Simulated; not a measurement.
# Optical response of a layer of Li2H2Pt (model structure), part 2 of 2

Wanted: the polarisability per area and the absorbance of a Li2H2Pt (model structure) sheet. The cell was made here by substitution or stacking, whether or not such a phase is known.

DFT, PBE, plane-wave PAW, default files, scalar-relativistic, independent-particle optical response without local fields.

So far: The structure; Relaxation.

### 3. Ground state and bands

The self-consistent density comes first; it also tells whether there is a gap, which decides the occupations and the need for a Drude term.

This step: DFT, PBE, plane-wave PAW, default files, scalar-relativistic, ground state.

The cell differs from the one that the last finished run ended in (c 30.449 → 18.350 Å).

input.yaml

```yaml
crystal:
  lattice:
    - [3.1343043553, 0.0, 0.0]
    - [3.1343043553, 3.1343043553, 0.0]
    - [0.0, 0.0, 18.35]
  atoms:
    - { symbol: Pt, position: [0.0, 0.0, 0.5] }
    - { symbol: Li, position: [0.0, 0.5, 0.4258411826] }
    - { symbol: Li, position: [0.0, 0.5, 0.5741588174] }
    - { symbol: H, position: [0.0, 0.0, 0.4087687843] }
    - { symbol: H, position: [0.0, 0.0, 0.5912312157] }
kpoints:
  mp_grid: { grid: [12, 12, 1] }
  band_path:
    path: [[0.5, 0.0, 0.0], [0.0, 0.0, 0.0], [0.5, 0.5, 0.0], [0.5, 0.0, 0.0]]
    npoints: 20
scf:
  occupations: { method: fermi_dirac, width: 0.05 }
  n_extra_bands: 9
hamiltonian:
  xc: pbe
  pseudopotentials: { kind: paw }
output:
  forces: true
  stress: true
  populations: true
  write_bands: true
  write_density: true
  write_potential: true
  elf: true
  volumetric_format: npy
```

Run with:

```
$ dft run input.yaml --threads 4 --pin off --max-ram 8192MiB --backend cpu --events-out ev --progress --plain --runs-dir out
```

Numbers of over 12 decimals in the logs are rounded to 6 here.

Output:

```text
[...]
Crystal: 5 atoms, lattice volume = 180.268 Å³
Basis set: ecut = 420 eV, 3557 PW (Γ), exchange–correlation on 48×60×250 points (8 copies of the dense FFT grid, shifted against one another)
Bands: 22, of which v1, the nominal top of the filled ones, is band 13 counted from 1 (12 counted from 0)
Symmetry: 16 space group operations
[...]
k-points: 28 of 144
[...]
SCF iter   1: F=—  HF=-12966.368189 eV  |F-HF|=—  |Δ(HF+E_count)|=         —  Δρ=2.97e-3  dr2=2.44e-2  ethr=1.77e-3  ⟨swp⟩=6.3  Hψ=3189  notcnv=0  defer=18
[...]
SCF iter   6: F=-12966.362809 eV  HF=-12966.362808 eV  |F-HF|=1.97e-7  |Δ(HF+E_count)|=   8.11e-7  Δρ=3.22e-6  dr2=1.42e-8  ethr=3.85e-10  ⟨swp⟩=16.8  Hψ=4628  notcnv=0
SCF 1 converged in 6 iterations: F = -12966.362809 eV  dr2 = 1.42e-8
[...]
NSCF: frozen V_eff on 61 k-points
WARN: The output density's exchange-correlation potential varies sharply where the density is thin. Do not read a vacuum level from v_tot or v_xc, or from such a field of the output density. On a cell that repeats whose density bears no net charge and no dipole along the vacuum's axis use v_es (v_loc + v_h of the components); under efield.dipole_correction with no amplitude use v_es + v_field, which holds any externa [...]
SCF converged after 6 iterations
Free energy (F): -12966.362809 eV
[...]
Internal energy: -12966.355746 eV  (E = F + TS)
E sigma→0 (E₀):  -12966.359277 eV
Entropy (-TS):   -0.007063 eV (-1.413 meV/atom)
Fermi energy:    1.008712 eV
[...]
--- Forces (eV/Å), atoms counted from 1 ---
  atom   1  Pt    -0.00000000     0.00000000     0.00000000
  atom   2  Li     0.00000000     0.00000000    -0.00098504
  atom   3  Li     0.00000000     0.00000000     0.00098504
  atom   4  H      0.00000000     0.00000000     0.00059082
  atom   5  H      0.00000000     0.00000000    -0.00059082
  max |Σ_I F_I| component: 2.17e-19 eV/Å
--- Stress (GPa, compression-positive) ---
        0.011040       0.000000       0.000000
        0.000000       0.011040       0.000000
        0.000000       0.000000       0.000838
  P = ⅓ Tr σ = 0.0076 GPa (0.076 kbar)
--- Band table (eV; the first three rows and the last of 28) ---
  k-point 0: bands = [... 9 lower, -2.9708, -1.5315, -1.5315, -0.4966, 1.1815, 2.4341, 3.0348, 4.4002, ... 5 higher]
  k-point 1: bands = [... 9 lower, -2.9117, -1.6165, -1.5167, -0.5806, 1.2643, 2.5287, 3.1371, 4.4947, ... 5 higher]
  k-point 2: bands = [... 9 lower, -2.7135, -1.8423, -1.4762, -0.7979, 1.5125, 2.8017, 3.4433, 4.7639, ... 5 higher]
  k-point 27: bands = [... 9 lower, -2.9229, -1.7639, 0.3889, 1.6756, 1.6756, 2.2722, 6.4012, 6.4012, ... 5 higher]
--- Löwdin populations: 5 sites ---
  site symbol       q [e]
     0     Pt     18.2051
     1     Li      2.4308
     2     Li      2.4308
     3      H      1.3253
     4      H      1.3253
  spilling = 0.010871 (of n_electrons = 26.000000)
```

Elapsed: 2.2 s, on 4 threads of Intel Xeon Platinum 8488C (Sapphire Rapids), shared host; peak memory 0.59 GiB; 7.9 s of CPU time.

This step gave:

| Quantity | Value |
| --- | --- |
| free energy | -12966.3628 eV |
| Fermi energy | 1.009 eV |
| electrons | 26 |
| symmetry operations | 16 |
| gap on the path | 0 eV |

There are states at the Fermi level within the smearing, so the occupations stay smeared and the carriers get a Drude term.

Electronic bands along the path, in eV, zero at the Fermi level; # counts the bands kept:

| point | #4 | #5 | #6 | #7 | #8 | #9 | #10 | #11 |
| --- | --- | --- | --- | --- | --- | --- | --- | --- |
| M | -3.93 | -2.77 | -0.62 | 0.67 | 0.67 | 1.26 | 5.39 | 5.39 |
| halfway | -3.27 | -2.95 | -2.77 | -2.65 | 1.74 | 3.05 | 3.87 | 3.92 |
| Γ | -3.98 | -2.54 | -2.54 | -1.50 | 0.17 | 1.43 | 2.03 | 3.39 |
| halfway | -3.31 | -3.15 | -2.43 | -2.08 | 0.92 | 2.21 | 2.93 | 3.67 |
| X | -3.92 | -2.56 | -2.31 | -0.69 | -0.14 | 3.17 | 3.24 | 3.69 |
| halfway | -3.64 | -3.07 | -2.67 | -0.04 | 0.23 | 3.98 | 4.30 | 4.39 |
| M | -3.93 | -2.77 | -0.62 | 0.67 | 0.67 | 1.26 | 5.39 | 5.39 |

Electrostatic potential energy in the cb plane at fractional x = 0.000, with atoms of Pt and Li and H within 0.2 Å of it. With pseudopotentials it is smooth inside the atoms' cores, unlike the true potential.

Values in eV, 6 rows by 16 columns, each cell a mean:
```
  3   3   3   3   3   3  -6 -22 -28  -7   3   3   3   3   3   3
  3   3   3   3   3   3   0  -2  -2   0   2   3   3   3   3   3
  3   3   3   3   3   1 -16  -9  -4 -20   1   3   3   3   3   3
  3   3   3   3   3   2 -11  -6  -2 -14   1   3   3   3   3   3
  3   3   3   3   3   3   1  -5  -8   1   3   3   3   3   3   3
  3   3   3   3   3   3 -12 -26 -31 -13   3   3   3   3   3   3
```
Atoms in or near the plane, at fractional coordinates: Pt at (0.50, 0.00), Li at (0.43, 0.50), Li at (0.57, 0.50), H at (0.41, 0.00), H at (0.59, 0.00).

ELF in the cb plane at fractional x = 0.000, with atoms of Pt and Li and H within 0.2 Å of it. It is the smooth field of the valence electrons, not physical close to the nuclei.

Values in units of 1e-1, 6 rows by 16 columns, each cell a mean:
```
0.0 0.0 0.0 0.0 0.5 6.9 9.2 4.8 5.0 8.4 8.0 1.0 0.0 0.0 0.0 0.0
0.0 0.0 0.0 0.0 0.1 1.7 3.1 2.9 3.1 2.8 2.3 0.1 0.0 0.0 0.0 0.0
0.0 0.0 0.0 0.0 0.0 0.0 4.5 2.6 1.8 5.7 0.1 0.0 0.0 0.0 0.0 0.0
0.0 0.0 0.0 0.0 0.0 0.1 3.0 2.2 1.9 3.7 0.1 0.0 0.0 0.0 0.0 0.0
0.0 0.0 0.0 0.0 0.1 3.0 5.2 3.5 3.7 4.7 3.9 0.3 0.0 0.0 0.0 0.0
0.0 0.0 0.0 0.0 0.7 7.6 9.6 5.1 5.3 8.8 8.6 1.3 0.0 0.0 0.0 0.0
```
Atoms in or near the plane, at fractional coordinates: Pt at (0.50, 0.00), Li at (0.43, 0.50), Li at (0.57, 0.50), H at (0.41, 0.00), H at (0.59, 0.00).

### 4. Spectrum

With the density converged, the vertical transitions are summed over the zone.

This step: DFT, PBE, plane-wave PAW, default files, scalar-relativistic, independent-particle optical response without local fields.

input.yaml, the sections that differ from step 3:

```yaml
kpoints:
  mp_grid: { grid: [16, 16, 1] }
scf:
  occupations: { method: fermi_dirac, width: 0.05 }
output:
  optics:
    e_range: [0, 20]
    de: 0.05
    sigma: 0.05
    drude_damping: 0.03
    nscf_kmesh: { grid: [22, 22, 1] }
    bands: { spectra_wanted_up_to: 20 }
# crystal, hamiltonian: as in step 3
```

Output:

```text
[...]
Crystal: 5 atoms, lattice volume = 180.268 Å³
Basis set: ecut = 420 eV, 3557 PW (Γ)
Bands: 18, of which v1, the nominal top of the filled ones, is band 13 counted from 1 (12 counted from 0)
Symmetry: 16 space group operations
[...]
k-points: 45 of 256
[...]
SCF iter   1: F=—  HF=-12966.377450 eV  |F-HF|=—  |Δ(HF+E_count)|=         —  Δρ=2.94e-3  dr2=2.38e-2  ethr=1.77e-3  ⟨swp⟩=6.9  Hψ=4527  notcnv=0
[...]
SCF iter   9: F=-12966.372187 eV  HF=-12966.372187 eV  |F-HF|=1.82e-12  |Δ(HF+E_count)|=  1.55e-10  Δρ=7.78e-9  dr2=1.03e-13  ethr=1.00e-12  ⟨swp⟩=6.0  Hψ=2560  notcnv=0
SCF 1 converged in 9 iterations: F = -12966.372187 eV  dr2 = 1.03e-13
[...]
WARN: output.optics: on 5 of the rows wanted, those up to 20.000 eV, the energy-loss function is not bounded in the bands left out, and is left empty along some axis. In full: what the bands over the 85 summed would add to eps1, eps2 and the energy-loss function is held between a lower and an upper bound (7 Lanczos steps). eps1, eps2 and their loss function (loss_summed_bands) are given on every row as the summed ban [...]
SCF converged after 9 iterations
Free energy (F): -12966.372187 eV
[...]
Internal energy: -12966.366513 eV  (E = F + TS)
E sigma→0 (E₀):  -12966.369350 eV
Entropy (-TS):   -0.005674 eV (-1.135 meV/atom)
Fermi energy:    1.013301 eV
[...]
--- Band table (eV; the first three rows and the last of 45) ---
  k-point 0: bands = [... 9 lower, -2.9749, -1.5342, -1.5342, -0.5015, 1.1821, 2.4362, 3.0246, 4.3993, ... 1 higher]
  k-point 1: bands = [... 9 lower, -2.9420, -1.5827, -1.5259, -0.5495, 1.2287, 2.4896, 3.0822, 4.4528, ... 1 higher]
  k-point 2: bands = [... 9 lower, -2.8372, -1.7182, -1.5020, -0.6818, 1.3683, 2.6464, 3.2548, 4.6087, ... 1 higher]
  k-point 44: bands = [... 9 lower, -2.9253, -1.7632, 0.3843, 1.6742, 1.6742, 2.2696, 6.4011, 6.4011, ... 1 higher]
```

Elapsed: 40 s, on 4 threads; peak memory 1.9 GiB; 2.4 min of CPU time.

This step gave:

- strongest absorbance peak: 10.86 eV
- peak absorbance: 23.41 %
- bands summed: 85
- spectra valid up to: 28.75 eV
- program's estimate of the k-sum error in Im epsilon: 0.7 %
- electrons in the f-sum: 16.92

The absorbance of the free sheet, E ∥ x or y has structure finer than the step of the table below, so its rows give means over 0.5 eV, whole bins alone (the curve runs from 0.3 to 20 eV). Peaks (eV: height): 0.45: 14.1, 7.60: 10.9, 8.60: 8.43, 10.85: 23.4, 16.50: 7.29.

Table of absorbance of the free sheet, E ∥ x or y by photon energy; means over each step:

| photon energy (eV) | absorbance of the free sheet, E ∥ x or y (%) |
| --- | --- |
| 1.0 | 4.71 |
| 1.5 | 2.09 |
| 2.0 | 0.835 |
| 2.5 | 0.557 |
| 3.0 | 0.754 |
| 3.5 | 1.03 |
| 4.0 | 2.26 |
| 4.5 | 1.66 |
| 5.0 | 1.70 |
| 5.5 | 1.92 |
| 6.0 | 2.31 |
| 6.5 | 2.05 |
| 7.0 | 3.17 |
| 7.5 | 7.42 |
| 8.0 | 6.19 |
| 8.5 | 7.34 |
| 9.0 | 5.23 |
| 9.5 | 5.90 |
| 10.0 | 7.10 |
| 10.5 | 8.87 |
| 11.0 | 15.3 |
| 11.5 | 8.02 |
| 12.0 | 4.76 |
| 12.5 | 4.91 |
| 13.0 | 5.01 |
| 13.5 | 4.50 |
| 14.0 | 4.83 |
| 14.5 | 4.07 |
| 15.0 | 4.60 |
| 15.5 | 5.96 |
| 16.0 | 6.12 |
| 16.5 | 6.72 |
| 17.0 | 5.24 |
| 17.5 | 4.14 |
| 18.0 | 3.57 |
| 18.5 | 3.10 |
| 19.0 | 3.25 |
| 19.5 | 3.31 |

The Im polarisability per area, E ∥ x or y has structure finer than the step of the table below, so its rows give means over 1 eV, whole bins alone (the curve runs from 0.3 to 20 eV). Peaks (eV: height): 7.6: 2.53, 10.8: 4.52.

The Im polarisability per area, E ∥ x or y by photon energy; means over each step:

| photon energy (eV) | Im polarisability per area, E ∥ x or y (Å) |
| --- | --- |
| 1 | 10.7 |
| 2 | 0.805 |
| 3 | 0.392 |
| 4 | 0.743 |
| 5 | 0.521 |
| 6 | 0.585 |
| 7 | 0.819 |
| 8 | 1.53 |
| 9 | 1.11 |
| 10 | 1.21 |
| 11 | 2.11 |
| 12 | 0.711 |
| 13 | 0.625 |
| 14 | 0.548 |
| 15 | 0.513 |
| 16 | 0.667 |
| 17 | 0.526 |
| 18 | 0.320 |
| 19 | 0.273 |

Re polarisability per area, E ∥ x or y against photon energy:

| photon energy (eV) | Re polarisability per area, E ∥ x or y (Å) |
| --- | --- |
| 0.5 | -68.9 |
| 1.0 | -18.5 |
| 1.5 | -10.1 |
| 2.0 | -4.95 |
| 2.5 | -2.58 |
| 3.0 | -1.30 |
| 3.5 | -0.545 |
| 4.0 | -0.426 |
| 4.5 | -0.290 |
| 5.0 | 0.0926 |
| 5.5 | 0.356 |
| 6.0 | 0.210 |
| 6.5 | 0.648 |
| 7.0 | 0.924 |
| 7.5 | 1.67 |
| 8.0 | 0.183 |
| 8.5 | 0.294 |
| 9.0 | 0.136 |
| 9.5 | 0.346 |
| 10.0 | 0.380 |
| 10.5 | 0.699 |
| 11.0 | -1.90 |
| 11.5 | -1.29 |
| 12.0 | -0.768 |
| 12.5 | -0.511 |
| 13.0 | -0.550 |
| 13.5 | -0.396 |
| 14.0 | -0.444 |
| 14.5 | -0.372 |
| 15.0 | -0.142 |
| 15.5 | -0.207 |
| 16.0 | -0.253 |
| 16.5 | -0.421 |
| 17.0 | -0.495 |
| 17.5 | -0.500 |
| 18.0 | -0.397 |
| 18.5 | -0.361 |
| 19.0 | -0.300 |
| 19.5 | -0.283 |
| 20.0 | -0.276 |

### 5. What came out

```yaml
gap_on_the_path: 0 eV
strongest_absorbance_peak: 10.9 eV
peak_absorbance: 23.4 %
```

In words: At this level (PBE, independent particles) the Li2H2Pt sheet is metallic or nearly so and absorbs 0.6 % of green light at normal incidence. In the base run the highest peak of the absorbance, the carriers’ rise at the lowest energies apart, is 23.4 % of normally incident light, at 10.86 eV (E ∥ x, up to 20 eV). The carriers' damping of 0.03 eV is typed, not computed; it shapes the response at the lowest energies. Spin-orbit coupling is left out although heavy atoms are present. In the base run the cell is 18.4 Å high, and the in-plane polarisability is (ε − 1) times that height over 4π; a run in another cell uses its own height. The Fermi-Dirac width of 0.05 eV acts as an electron temperature of 580 K in the carriers' term.

[Logs are printed without paths, hosts, clocks, repeated set-up lines and the standing remarks that a program may print on its own settings, such as how far it seeks lower states.]

[Hosts, paths, dates, database ids (printed as entryN), source tags and the programs' standing remarks are cut or masked in the printed files.]
